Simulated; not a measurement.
**V_S (−1) in a 192-atom cell of Li2S (Fm-3m)**

How does the lattice of Li2S (Fm-3m) respond to V_S at charge −1, and which states lie at the filling edge? The model is a cell of 192 host atoms with 1 S taken out.

Main program and level: unnamed code; plane-wave PAW DFT, PBEsol and HSE06 form with 0.3 exact exchange; relaxation and single points of a defect supercell at fixed charge in a uniform background.

In doubt: the hybrid run may have settled on a false gap or state (step 4), so the values of those runs are not to be relied on; a hybrid run on one k-point (step 4), which bears on gaps, levels and energies.

**1. Starting point**

The cell holds 191 atoms: 128 Li and 63 S. Its edges and angles: a = 15.994 Å, b = 15.994 Å, c = 15.994 Å, α = 60.0°, β = 60.0°, γ = 60.0°. It derives from Li2S (space group Fm-3m). Nearest the centre at fractional (0.500, 0.500, 0.500): Li64 at 2.45 Å, Li128 at 2.45 Å, Li125 at 2.45 Å, Li67 at 2.45 Å, Li76 at 2.45 Å, Li112 at 2.45 Å, Li80 at 2.45 Å, Li116 at 2.45 Å. The cell carries charge −1.

The host's dielectric constants go in as inputs: 3.96 for the electrons alone, 7.46 with the ions, computed on the host (DFPT, PBEsol).

The cell's shortest repeat is 16.0 Å.

The run is spin-polarised, with the moment locked to 1 μB.

**2. Relaxing the atoms, PBEsol**

Each atom starts 0.05 Å or so off its site in a random direction: a symmetric start keeps its symmetry, and would miss off-centre moves and Jahn–Teller distortions. Forces are taken at the zone centre alone. The cell holds 1 electron more than the neutral one, with a uniform background that keeps it neutral on the whole. The electron count is odd, so at least one spin is unpaired; this run locks the moment at 1 μB.

Contents of qm1_M1.relax/input.yaml:

```yaml
crystal:
  lattice:
    - [0.0, 2.82744091, 2.82744091]
    - [2.82744091, 0.0, 2.82744091]
    - [2.82744091, 2.82744091, 0.0]
  atoms:
    - { symbol: Li, position: [0.75, 0.75, 0.75] }
    - { symbol: Li, position: [0.25, 0.25, 0.25] }
    - { symbol: S, position: [0.0, 0.0, 0.0] }
  supercell: [4, 4, 4]
  defects: [{ vacancy: 128 }]
total_charge: -1
basis:
  ecutwfc: 420
  xc_grid: 2
hamiltonian:
  xc: pbesol
kpoints:
  mp_grid: { grid: [1, 1, 1] }
magnetization:
  spin_polarized: true
  initial_magnetization: 1
  spin_locking: { lock_magnetization: hard }
scf:
  occupations: { method: fixed }
  max_iter: 100
output:
  forces: true
  charged_corrections:
    epsilon: 3.96
    static_epsilon: 7.46
    defect_position: [0.5, 0.5, 0.5]
relax:
  f_tol: 0.02
  max_steps: 60
  random_displacement: { amplitude: 0.05, seed: 4417 }
checkpoint:
  write: "../qm1_M1.relax.run"
  compress: false
  write_wavefunctions: true
  write_every: 100000
```

The run is started by

```
$ dft run input.yaml --threads 32 --pin off --max-ram 131891MiB --backend cuda --events-out ev --progress --plain --runs-dir out
```

Numbers of over 12 decimals in the logs are rounded to 6 here.

What it wrote:

```text
[... repeated set-up lines and file paths are left out, and long positions are rounded to six places ...]
Engine: dft, aarch64-unknown-linux-gnu
Pseudopotentials: kind: paw
Pseudopotential: Li, paw, valence charge 3, recommended cutoff 420 eV (normal), Li.paw
Pseudopotential: S, paw, valence charge 6, recommended cutoff 420 eV (normal), S.paw
Functional definition: PBEsol
  exchange = pbesol_x
  correlation = pbesol_c
[...]
Crystal: 191 atoms, lattice volume = 2893.281 Å³
Basis set: ecut = 420 eV, 56833 PW (Γ), exchange–correlation on 216×216×216 points (8 copies of the dense FFT grid, shifted against one another)
Bands: 573, of which v1, the nominal top of the filled ones, is band 382 counted from 1 (381 counted from 0)
Symmetry: 1 space group operations
k-points: 1
Non-local potential: Li, projectors of the file, l = 0: 3, l = 1: 2, l = 2: 1
Non-local potential: S, projectors of the file, l = 0: 2, l = 1: 2, l = 2: 2
PAW form: soft (Blöchl's): semilocal exchange-correlation on the pseudo side does not see the compensation charge
PAW frozen core: S, regenerated for the run's functional, and the local potential with it (the file was generated under x = pbe(κ = 0.804, μ = 0.219515), c = pbe(β = 0.066725))
PAW one-centre angular grid: Li, 110 points (default); XC on 64 Gauss nodes
PAW one-centre angular grid: S, 110 points (default); XC on 64 Gauss nodes
Initial density: superposition of atomic densities (chi_scale 0.1, normalization cell, long waves kept (reshape's long-wave potential 0.22 eV rms))
Starting moments: Σ|m| = 1 μB on 191 of 191 sites
Initial wavefunctions: pseudopotential atomic-orbital guess
[...]
Functional: x = pbesol(κ = 0.804, μ = 0.123457), c = pbesol(β = 0.046)
iter 1 solved again at ethr=2.31e-3 eV; its pass at ethr=3.10e-3 eV (dr2=1.76e1 eV) is discarded
SCF iter   1: F=—  HF=-81984.772241 eV  |Δ(HF+E_count)|=         —  Δρ=1.19e-2 (↑1.11e-2 ↓1.19e-2)  dr2=1.76e1  dr2_m=8.15e-3  M=1.000 μB ∫|m|=1.002 μB  Hψ=4566
preconditioner: auto → Resta (q_TF=auto, 2.185 Å⁻¹)  ε∞=3.1  [insulator: Δε(μ)=0.017 eV  Ē_g=10.769 eV  n_scr=530 (ndim 8)  ℏωp=15.5 eV  f_vac=0.000  ε∞_Penn≈3.1]
spin=Collinear: Resta preconditioning applied to the charge; magnetization (m = ρ↑ − ρ↓) channel mixes plain (no charge-response kernel on spin).
SCF iter   2: F=—  HF=-81982.358252 eV  |Δ(HF+E_count)|=    2.41e0  Δρ=8.93e-3 (↑8.37e-3 ↓8.93e-3)  dr2=1.00e1  dr2_m=4.20e-3  M=1.000 μB ∫|m|=1.017 μB  Hψ=776
[...]
SCF iter   7: F=-81980.906808 eV  HF=-81980.906812 eV  |Δ(HF+E_count)|=   5.30e-5  Δρ=4.93e-6 (↑4.93e-6 ↓4.64e-6)  dr2=7.88e-6  dr2_m=1.28e-8  M=1.000 μB ∫|m|=1.209 μB  Hψ=2428
SCF 1 converged in 7 iterations: F = -81980.906808 eV  dr2 = 7.88e-6
  greatest PAW one-centre occupation: 1.000 electrons in one spin orbital (limit 2), on the Li atom at site 51 (counted from 0), in its partial waves of l = 0
relax step   1: F+E_penalty+E_count = -81980.90680821 eV  Δ(F+E_penalty+E_count) = +0.000e0 eV  max|allowed force component| = 4.353e-1 eV/Å  Δτ_max = 0.0000 Å  (7 SCF iters, dr2 threshold 1.00e-5 eV, accepted)
[... the SCF cycles and remarks between the steps are left out from here to the last step ...]
relax step   2: F+E_penalty+E_count = -81981.75208956 eV  Δ(F+E_penalty+E_count) = -8.453e-1 eV  max|allowed force component| = 1.763e-1 eV/Å  Δτ_max = 0.0910 Å  (5 SCF iters, dr2 threshold 1.18e-5 eV, accepted)
relax step   3: F+E_penalty+E_count = -81981.92275403 eV  Δ(F+E_penalty+E_count) = -1.707e-1 eV  max|allowed force component| = 2.148e-2 eV/Å  Δτ_max = 0.0565 Å  (6 SCF iters, dr2 threshold 1.94e-6 eV, accepted)
relax step   4: F+E_penalty+E_count = -81981.92064791 eV  Δ(F+E_penalty+E_count) = +2.106e-3 eV  max|allowed force component| = 2.444e-2 eV/Å  Δτ_max = 0.0068 Å  (5 SCF iters, rejected (line search))
relax step   5: F+E_penalty+E_count = -81981.92429404 eV  Δ(F+E_penalty+E_count) = -1.540e-3 eV  max|allowed force component| = 1.139e-2 eV/Å  Δτ_max = 0.0033 Å  (5 SCF iters, accepted)
[...]
SCF iter   1: F=—  HF=-81981.922477 eV  |Δ(HF+E_count)|=         —  Δρ=6.20e-5 (↑5.88e-5 ↓6.20e-5)  dr2=5.23e-4  dr2_m=8.79e-7  M=1.000 μB ∫|m|=1.205 μB  Hψ=2125
[...]
SCF iter   2: F=—  HF=-81981.922468 eV  |Δ(HF+E_count)|=   9.00e-6  Δρ=4.27e-5 (↑4.04e-5 ↓4.27e-5)  dr2=2.26e-4  dr2_m=5.28e-7  M=1.000 μB ∫|m|=1.205 μB  Hψ=1162
SCF iter   3: F=—  HF=-81981.922475 eV  |Δ(HF+E_count)|=   7.55e-6  Δρ=6.41e-6 (↑6.41e-6 ↓6.23e-6)  dr2=5.83e-6  dr2_m=4.31e-8  M=1.000 μB ∫|m|=1.205 μB  Hψ=1342
SCF iter   4: F=—  HF=-81981.925043 eV  |Δ(HF+E_count)|=   2.57e-3  Δρ=1.41e-6 (↑1.41e-6 ↓1.16e-6)  dr2=3.45e-7  dr2_m=3.16e-9  M=1.000 μB ∫|m|=1.205 μB  Hψ=1530
SCF iter   5: F=-81981.925044 eV  HF=-81981.925044 eV  |Δ(HF+E_count)|=   3.24e-8  Δρ=4.58e-7 (↑4.58e-7 ↓4.17e-7)  dr2=4.35e-8  dr2_m=2.71e-10  M=1.000 μB ∫|m|=1.205 μB  Hψ=2423
SCF 6 converged in 5 iterations: F = -81981.925044 eV  dr2 = 4.35e-8
relax step   6: F+E_penalty+E_count = -81981.92504353 eV  Δ(F+E_penalty+E_count) = -7.495e-4 eV  max|allowed force component| = 2.878e-3 eV/Å  Δτ_max = 0.0093 Å  (5 SCF iters, accepted)
[...]
NSCF: frozen V_eff on 1 k-points
the band table was solved once a step of the walk had ended and its energy, with any forces and stress, was formed, with the checks that follow a solve (6848 applications of the Hamiltonian). They found nothing against the state; [...]
SCF converged after 5 iterations
Magnetization: 1.0000 μB (382.0000 up, 381.0000 down)
Absolute magnetization: 1.2050 μB (∫|ρ↑−ρ↓|, with the PAW one-centre terms)
Spin contamination: 0.0011 ħ² per cell (⟨S²⟩ above its minimum at these occupations)
Per-site moments (μB) at R_I (Å): [(0.00149367, 1.008858), (0.0015074, 1.008508), (-0.00161247, 1.008440), [... 6 left out ...]
Free energy (F): -81981.925044 eV
Harris-Foulkes:  -81981.925044 eV  (|F-HF|=9.60e-10)
Internal energy: -81981.925044 eV  (E = F + TS)
E sigma→0 (E₀):  -81981.925044 eV
Fermi energy:    5.508649 (↑ 5.508649, ↓ 4.311925) eV
--- Per-component energies (eV) ---
  E_band       = -11190.984216
  E_kinetic    = 9674.289667
  E_local      = -23491.887800  (includes V_loc(G=0)·N_el)
  E_nonlocal   = -2444.033855
  E_hartree    = 7145.031708
  E_xc         = -7514.697750
  E_vxc        = -7400.407189  (∫ρ·V_xc dr)
  E_paw        = -39321.142518  (= ΣΔE_a)
  E_vpaw       = -1819.011514  (= ΣTr[D̂ρ^β])
  E_aug_tail   = 0.002182  (compensation charges beyond the density's cutoff)
  E_ewald      = -26033.389485
  E_core_change = 3.902806  (= ΣΔE_core)
  E_smearing   = -0.000000  (= −TS)
  E_closure    = -0.000000  (closes the sum)
  E_deformation_potential = -12.292014  (in the stress; not in F)
  Σ components = -81981.925044   (vs F -81981.925044, Δ=0.00e0)
--- Forces (eV/Å), atoms counted from 1 ---
  atom   1  Li     0.00042209    -0.00008654    -0.00005442
  atom   2  Li     0.00113061    -0.00006820     0.00013840
  [... 4 atoms left out ...]
  [... 185 more lines of this table ...]
  max |Σ_I F_I| component: 1.29e-5 eV/Å
--- Charged-cell corrections in eV (Makov–Payne, q = -1.000 e, ε = 7.460) ---
  F (periodic)     = -81981.925044  (uncorrected; the corrections below are reported, never added to it)
  E_corr1          = +0.195626  (monopole, q²α_M/2εL)
  F Makov-Payne    = -81981.729418  (F + E_corr1; no measured alignment; for a localised charge, not one spread in a band: unchecked)
  no potential alignment in this run, which stands beside a crystal: run the host's input off dft write-host-input, and read the two finished runs by dft place-levels (neither reads a slab, a wire or a sheet, whose cell leaves a vacuum)
--- Band table (eV) ---
  k-point 0 ↑: bands = ["-41.1552", "-41.1481", "-41.1479", "-41.1473", "-41.1406", "-41.1403", "-41.1398", "-41.1332", "-41.1117", [... rest cut ...]
  k-point 0 ↓: bands = ["-41.1546", "-41.1475", "-41.1473", "-41.1467", "-41.1400", "-41.1397", "-41.1392", "-41.1326", "-41.1107", [... rest cut ...]
--- Relaxed structure (6 steps of the walk, 5 accepted, 0 SCFs on fresh bases) ---
  F+E_penalty+E_count = -81981.92504353 eV   max|allowed force component| = 2.878e-3 eV/Å
  atoms:
    - { symbol: Li, position: [0.187419, 0.188040, 0.187343] }
    - { symbol: Li, position: [0.062708, 0.061967, 0.062599] }
    [... 4 atoms left out ...]
  [... 185 more lines of this table ...]
```

It took 8.6 s on 1 × NVIDIA GB200 with 32 threads of Arm Neoverse V2, shared host; peak memory 3 GiB; 37 s of CPU time.

Step by step:

| step | energy less that of the first step (eV) | largest force component (eV/Å) |
| --- | --- | --- |
| 1 | 0.0000 | 0.4353 |
| 2 | -0.8453 | 0.1763 |
| 3 | -1.0159 | 0.0215 |
| 4 | -1.0138 | 0.0244 |
| 5 | -1.0175 | 0.0114 |
| 6 | -1.0182 | 0.0029 |

Relaxation step 4 was tried and not accepted.

The atoms that moved most (Å, from the sites as typed, ahead of the random displacement):

| atom | dx | dy | dz | length |
| --- | --- | --- | --- | --- |
| Li64 | -0.011 | -0.015 | -0.010 | 0.021 |
| Li67 | 0.009 | 0.014 | -0.008 | 0.018 |
| Li76 | 0.009 | -0.013 | 0.009 | 0.018 |
| Li112 | -0.008 | 0.013 | 0.009 | 0.017 |
| Li128 | 0.007 | 0.011 | 0.007 | 0.015 |
| Li125 | -0.006 | -0.011 | 0.005 | 0.014 |
| Li116 | -0.006 | 0.010 | -0.006 | 0.013 |
| Li80 | 0.005 | -0.010 | -0.006 | 0.013 |

The largest force component ends at 0.0029 eV/Å, within the tolerance of 0.02 eV/Å. The energy fell by 1.02 eV, counted from the randomly displaced start.

Neighbours of the ideal centre at the end:

| atom | distance (Å) |
| --- | --- |
| Li80 | 2.460 |
| Li116 | 2.461 |
| Li125 | 2.461 |
| Li128 | 2.464 |
| Li112 | 2.466 |
| Li67 | 2.467 |
| Li76 | 2.467 |
| Li64 | 2.469 |

**3. Single point on the relaxed structure**

This run also reports how far each state near the gap is spread, and the spin density at the nuclei.

Contents of qm1_M1.semi/input.yaml:

```yaml
crystal:
  checkpoint: "../qm1_M1.relax.run"
  host: checkpoint
total_charge: -1
basis:
  ecutwfc: 420
  xc_grid: 2
hamiltonian:
  xc: pbesol
kpoints:
  mp_grid: { grid: [1, 1, 1] }
magnetization:
  spin_polarized: true
  initial_magnetization: 1
  spin_locking: { lock_magnetization: hard }
scf:
  occupations: { method: fermi_dirac, width: 0.01 }
  max_iter: 100
output:
  forces: true
  charged_corrections:
    epsilon: 3.96
    static_epsilon: 7.46
    defect_position: [0.5, 0.5, 0.5]
  eigenvalues: true
  eigenstates: { localisation: true }
  efg: {}
checkpoint:
  read: "../qm1_M1.relax.run"
  write: "../qm1_M1.semi.run"
  compress: false
  write_wavefunctions: false
  write_every: 100000
```

What it wrote:

```text
[...]
crystal.checkpoint: the structure is that of <dir>, a `relax` run, at its step 6: its result, under pbesol at a charge of -1 e; 191 atoms read, 0 with a starting moment; crystal.structure_sha256 for this input is
[...]
device memory: the entry about to start is reckoned to put 12.2 GiB on a device that reports 182.5 GiB free
GPU FFT provider: cuFFT
GPU libraries: cuBLAS 13.8.1, cuFFT 12.4.0, cuSOLVER 12.3.2
GPU matrix products: emulated (plane waves: as basis.precision tells), large ones in fixed point in workspaces of 1.00 GiB
Crystal: 191 atoms, lattice volume = 2893.281 Å³
Basis set: ecut = 420 eV, 56833 PW (Γ), exchange–correlation on 216×216×216 points (8 copies of the dense FFT grid, shifted against one another)
Bands: 573, of which v1, the nominal top of the filled ones, is band 382 counted from 1 (381 counted from 0)
Symmetry: 1 space group operations
[...]
k-points: 1
[...]
Starting moments: Σ|m| = 1 μB on 191 of 191 sites; this step starts from the density that it was given
[...]
GPU buffer pool allocated for 1259712 grid points (all kernels)
GPU transforms: local potential and band sums: pruned to the plane-wave sphere, on 108×108×108
[...]
SCF iter   5: F=-81981.925674 eV  HF=-81981.925674 eV  |Δ(HF+E_count)|=   1.25e-7  Δρ=1.26e-7 (↑1.15e-7 ↓1.26e-7)  dr2=1.58e-9  dr2_m=1.60e-10  M=1.000 μB ∫|m|=1.197 μB  Hψ=2892
SCF 1 converged in 5 iterations: F = -81981.925674 eV  dr2 = 1.58e-9
[...]
SCF converged after 5 iterations
Magnetization: 1.0000 μB (382.0000 up, 381.0000 down)
Absolute magnetization: 1.1972 μB (∫|ρ↑−ρ↓|, with the PAW one-centre terms)
[...]
Per-site moments (μB) at R_I (Å): [(0.00149318, 1.008858), (0.00150673, 1.008508), (-0.00162106, 1.008440), [... 6 left out ...]
Free energy (F): -81981.925674 eV
[...]
Internal energy: -81981.922850 eV  (E = F + TS)
E sigma→0 (E₀):  -81981.924262 eV
Entropy (-TS):   -0.002824 eV (-0.015 meV/atom)
Fermi energy:    5.542533 (↑ 5.543188, ↓ 4.954760) eV
[...]
--- Forces (eV/Å), atoms counted from 1 ---
  atom   1  Li    -0.00052538     0.00189883    -0.00099636
  atom   2  Li     0.00207904    -0.00205756     0.00108102
  [... 4 atoms left out ...]
  [... 185 more lines of this table ...]
  max |Σ_I F_I| component: 1.73e-6 eV/Å
--- PAW observables at the nuclei: V_zz in 10²¹ V/m², potentials from the cell's mean, atoms counted from 1 ---
  [...]
--- Charged-cell corrections in eV (Makov–Payne, q = -1.000 e, ε = 3.960 of the electrons, 7.460 with the ions) ---
[...]
E_corr1          = +0.368527  (monopole, q²α_M/2εL)
  F Makov-Payne    = n/a  (the rows are of the electrons' constant alone; dft place-levels tells what screens the charge)
[...]
--- Band table (eV) ---
[...]
```

The job ended after 6.8 s (1 × NVIDIA GB200 with 32 threads; peak memory 2.7 GiB; 2 min of CPU time).

The column dr2 measures how far the density is from self-consistency, as an energy; F and HF (Harris–Foulkes) agree once it is small.

States next to the filling edge at the first k-point, on the run's own zero (eigenstates.tsv). The participation number counts the atoms that a state is spread over, of 191; bands count from 0.

| spin | band | energy (eV) | occupation | participation | largest share on | share |
| --- | --- | --- | --- | --- | --- | --- |
| down | 375 | 2.079 | 1.00 | 51.5 | S66 | 0.06 |
| down | 376 | 2.080 | 1.00 | 52.9 | S66 | 0.06 |
| down | 377 | 2.352 | 1.00 | 89.3 | S3 | 0.02 |
| down | 378 | 2.352 | 1.00 | 89.3 | S3 | 0.02 |
| down | 379 | 2.353 | 1.00 | 89.7 | S3 | 0.02 |
| down | 380 | 4.312 | 1.00 | 12.7 | Li80 | 0.10 |
| down | 381 | 5.603 | 0.00 | 181.4 | Li2 | 0.01 |
| down | 382 | 5.606 | 0.00 | 181.2 | Li2 | 0.01 |
| down | 383 | 5.665 | 0.00 | 179.3 | Li80 | 0.01 |
| down | 384 | 6.609 | 0.00 | 29.5 | Li64 | 0.08 |
| down | 385 | 6.610 | 0.00 | 29.5 | Li67 | 0.08 |
| up | 376 | 2.078 | 1.00 | 47.7 | S66 | 0.06 |
| up | 377 | 2.351 | 1.00 | 89.7 | S3 | 0.02 |
| up | 378 | 2.351 | 1.00 | 88.8 | S3 | 0.02 |
| up | 379 | 2.351 | 1.00 | 88.8 | S3 | 0.02 |
| up | 380 | 4.302 | 1.00 | 12.8 | Li80 | 0.10 |
| up | 381 | 5.509 | 0.97 | 180.5 | Li2 | 0.01 |
| up | 382 | 5.577 | 0.03 | 181.3 | Li2 | 0.01 |
| up | 383 | 5.655 | 0.00 | 179.5 | Li80 | 0.01 |
| up | 384 | 6.554 | 0.00 | 32.6 | Li128 | 0.06 |
| up | 385 | 6.590 | 0.00 | 30.2 | Li116 | 0.08 |
| up | 386 | 6.591 | 0.00 | 30.2 | Li80 | 0.07 |

Under PBEsol at the zone centre alone, the highest filled state is spin up, spread over 181 of 191 atoms, and the lowest empty one, 0.07 eV above it, is spin up, spread over 181 of 191 atoms.

The largest moments in the atoms' spheres: S3 0.00, S66 0.00, S27 0.00, S191 0.00, S105 0.00, S33 0.00 μB.

Isotropic hyperfine couplings from the contact spin densities (Fermi contact term with core polarisation, no dipolar part), the largest:

| atom | isotope | distance from the centre (Å) | contact spin density (e/Å³) | A (MHz) |
| --- | --- | --- | --- | --- |
| S15 | 33S | 8.94 | 0.241 | 12.2 |
| S39 | 33S | 8.94 | 0.241 | 12.2 |
| S60 | 33S | 8.94 | 0.241 | 12.2 |
| S149 | 33S | 8.94 | 0.241 | 12.2 |
| S179 | 33S | 6.93 | 0.238 | 12.1 |
| S111 | 33S | 6.93 | 0.238 | 12.1 |
| S21 | 33S | 6.93 | 0.238 | 12.1 |
| S78 | 33S | 6.92 | 0.238 | 12.1 |
| S134 | 33S | 6.92 | 0.238 | 12.1 |
| S45 | 33S | 6.92 | 0.238 | 12.1 |

**4. Geometry, HSE06 form with 0.3 exact exchange**

A change of functional changes the forces, most of all where a carrier localises, so the structure is relaxed again under HSE06 form with 0.3 exact exchange.

Contents of qm1_M1.hrelax/input.yaml:

```yaml
crystal:
  checkpoint: "../qm1_M1.relax.run"
  host: checkpoint
total_charge: -1
basis:
  ecutwfc: 420
  xc_grid: 2
hamiltonian:
  xc: { preset: hse06, exx: 0.3 }
kpoints:
  mp_grid: { grid: [1, 1, 1] }
magnetization:
  spin_polarized: true
  initial_magnetization: 1
  spin_locking: { lock_magnetization: hard }
scf:
  occupations: { method: fixed }
  max_iter: 100
output:
  forces: true
  charged_corrections:
    epsilon: 3.96
    static_epsilon: 7.46
    defect_position: [0.5, 0.5, 0.5]
relax:
  f_tol: 0.03
  max_steps: 40
  escape_saddle: false
checkpoint:
  read: "../qm1_M1.relax.run"
  write: "../qm1_M1.hrelax.run"
  compress: false
  write_wavefunctions: true
  write_every: 100000
```

What it wrote:

```text
[...]
Warning: checkpoint.read: hamiltonian.xc differs: saved pbesol, current {"exchange":"pbe","correlation":"pbe","exx":{"coeff":0.3,"omega":0.207870}}; the SCF iterates under this deck's functional from the saved state
[...]
davidson cushion auto → on  (no smearing: the cushion is to keep the highest requested band from converging to the state above it; pin scf.eigensolver.cushion to override)
[...]
Crystal: 191 atoms, lattice volume = 2893.281 Å³
Basis set: ecut = 420 eV, 56833 PW (Γ), exchange–correlation on 216×216×216 points (8 copies of the dense FFT grid, shifted against one another)
Bands: 573, of which v1, the nominal top of the filled ones, is band 382 counted from 1 (381 counted from 0)
Symmetry: 1 space group operations
[...]
k-points: 1
[...]
Internal energy: -83345.142022 eV  (E = F + TS)
E sigma→0 (E₀):  -83345.142022 eV
Fermi energy:    5.897128 (↑ 5.897128, ↓ 4.105021) eV
[...]
--- Forces (eV/Å), atoms counted from 1 ---
  atom   1  Li     0.00155892    -0.00220239     0.00114165
  atom   2  Li    -0.00005550     0.00198249    -0.00112953
  [... 4 atoms left out ...]
  [... 185 more lines of this table ...]
  max |Σ_I F_I| component: 4.68e-5 eV/Å
--- Charged-cell corrections in eV (Makov–Payne, q = -1.000 e, ε = 7.460) ---
[...]
E_corr1          = +0.195626  (monopole, q²α_M/2εL)
[...]
--- Band table (eV) ---
[...]
guard bands above this table: 53 of the run's 573 bands. The solve was not asked for them (output.publish_guard_bands: true or output.eigenvalues: true publishes all)
--- Relaxed structure (1 steps of the walk, 1 accepted, 0 SCFs on fresh bases) ---
  F+E_penalty+E_count = -83345.14202237 eV   max|allowed force component| = 2.239e-2 eV/Å
  atoms:
    - { symbol: Li, position: [0.187419, 0.188040, 0.187343] }
    - { symbol: Li, position: [0.062708, 0.061967, 0.062599] }
    [... 4 atoms left out ...]
  [... 185 more lines of this table ...]
[key lines of the parts left out:]
Magnetization: 1.0000 μB (382.0000 up, 381.0000 down)
Free energy (F): -83345.142022 eV
```

Wall time 19 s (1 × NVIDIA GB200 with 32 threads); peak memory 4.1 GiB.

[end of part 1 of 2]

[Logs are printed without paths, hosts, clocks, repeated set-up lines and the standing remarks that a program may print on its own settings, such as how far it seeks lower states.]

[Hosts, paths, dates, database ids (printed as entryN), source tags and the programs' standing remarks are cut or masked in the printed files.]

[A defect's name tells the site on which it was built; relaxed atoms can leave that site.]

[For some hosts the program warned that the k-mesh of the response run may be too coarse for force constants and the static dielectric constant; such warnings are not shown here.]
